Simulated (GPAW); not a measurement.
Consider CuTe (Immm).

```xyz
2
Lattice="-1.9484 2.0150 2.6412 1.9484 -2.0150 2.6412 1.9484 2.0150 -2.6412" Properties=species:S:1:pos:R:3 pbc="T T T"
Te    0.0000    2.0150    0.0000
Cu    1.9484    0.0000    0.0000
```

Absorber: atom 1, with 2 Cu at 2.64 Å and 4 Cu at 2.80 Å (distorted octahedral, site symmetry mmm). Method: GPAW, LDA, excited-electron core hole (neutral cell), 12-atom cell with 6.6 Å between holes, 3×4×4 k points, dipole transitions, Gaussian full width 9.89 eV.

**Question.** Predict the near-edge structure at the Te K edge.

Main maxima up to 25 eV above the zero (height): 8.8 eV (1.25). A K edge sees empty p states on the absorber. 

The Te K spectrum (energy from the lowest empty level; intensity scaled to a mean of 1 over the first 20 eV; polarised curves are means over the symmetry-equivalent atoms):

```csv
E (eV),isotropic,ε ∥ x,ε ∥ y,ε ∥ z
-2.0,0.31,0.31,0.30,0.33
-1.5,0.36,0.36,0.34,0.38
-1.0,0.41,0.40,0.39,0.42
-0.5,0.45,0.45,0.44,0.47
0.0,0.51,0.50,0.50,0.52
0.5,0.56,0.55,0.55,0.58
1.0,0.62,0.61,0.61,0.63
1.5,0.67,0.66,0.67,0.69
2.0,0.73,0.72,0.73,0.75
2.5,0.79,0.77,0.79,0.80
3.0,0.85,0.83,0.85,0.86
3.5,0.90,0.89,0.91,0.92
4.0,0.96,0.94,0.96,0.97
4.5,1.01,0.99,1.02,1.03
5.0,1.06,1.04,1.06,1.08
5.5,1.10,1.08,1.11,1.13
6.0,1.14,1.12,1.14,1.17
6.5,1.18,1.15,1.17,1.21
7.0,1.20,1.17,1.20,1.24
7.5,1.23,1.19,1.21,1.27
8.0,1.24,1.21,1.22,1.29
8.5,1.25,1.21,1.22,1.31
9.0,1.25,1.21,1.22,1.32
9.5,1.24,1.20,1.21,1.32
10.0,1.23,1.19,1.19,1.31
10.5,1.21,1.17,1.17,1.30
11.0,1.19,1.15,1.14,1.28
11.5,1.17,1.13,1.12,1.26
12.0,1.14,1.10,1.09,1.23
12.5,1.11,1.07,1.06,1.20
13.0,1.08,1.04,1.03,1.17
13.5,1.05,1.01,1.00,1.14
14.0,1.02,0.99,0.97,1.10
14.5,0.99,0.96,0.95,1.07
15.0,0.97,0.94,0.92,1.04
15.5,0.94,0.92,0.91,1.01
16.0,0.92,0.90,0.89,0.98
16.5,0.91,0.89,0.88,0.96
17.0,0.89,0.87,0.87,0.93
17.5,0.88,0.87,0.86,0.92
18.0,0.88,0.86,0.86,0.90
18.5,0.87,0.86,0.86,0.89
19.0,0.87,0.86,0.87,0.88
19.5,0.87,0.87,0.87,0.88
20.0,0.88,0.87,0.88,0.88
20.5,0.88,0.88,0.89,0.88
21.0,0.89,0.89,0.91,0.88
21.5,0.90,0.90,0.92,0.89
22.0,0.92,0.92,0.94,0.90
22.5,0.93,0.94,0.95,0.91
23.0,0.95,0.95,0.97,0.92
23.5,0.96,0.97,0.99,0.93
24.0,0.98,0.99,1.01,0.94
24.5,1.00,1.01,1.02,0.96
25.0,1.01,1.03,1.04,0.97
25.5,1.03,1.05,1.05,0.98
26.0,1.04,1.06,1.06,1.00
26.5,1.05,1.08,1.07,1.01
27.0,1.06,1.09,1.08,1.02
27.5,1.07,1.10,1.08,1.03
28.0,1.07,1.10,1.08,1.03
28.5,1.07,1.10,1.08,1.03
29.0,1.07,1.10,1.07,1.03
29.5,1.06,1.09,1.06,1.03
30.0,1.05,1.08,1.05,1.02
30.5,1.03,1.07,1.03,1.01
```

The script folds with a Gaussian, whereas the core hole's own line is a Lorentzian, so the onset is too steep and the first peak too high. The primitive cell holds an odd number of electrons, so a spin-paired run has to come out metallic; that is right for a metal, but some such compounds are magnetic or distorted insulators. Lifetime broadening is put in by hand, and intensities beyond about 20 eV depend on it and on the partial waves. The structure is a computed Materials Project entry and may be a hypothetical form.

What the underlying runs cost (GPAW, LDA, CuTe, cutoff 430 eV), all on 4 MPI ranks of Arm Neoverse V2, shared host:

| run | atoms | k-mesh | spectrum's k-mesh | empty bands | core hole | wall time |
| --- | --- | --- | --- | --- | --- | --- |
| SCF | 2 | 9×9×9 | – | – | – | 8.5 s |
| core-level spectrum | 12 | 3×3×3 | 3×4×4 | 151 | XCH | 2.8 min |

[Banner, clock and machine lines of the logs are left out without a mark of their own.]

[Logs are printed without paths, hosts, clocks, repeated set-up lines and the standing remarks that a program may print on its own settings, such as how far it seeks lower states.]

[Hosts, paths, dates, database ids (printed as entryN), source tags and the programs' standing remarks are cut or masked in the printed files.]

[Lists of maxima count a maximum above −3 eV only where it reaches 4 % of the highest in the window and stands out from its surroundings by 2 % of it (1.5 % where it reaches 55 %); shoulders and weaker maxima are passed over, and of the rest the first, up to two pre-edge ones and the few strongest are named.]
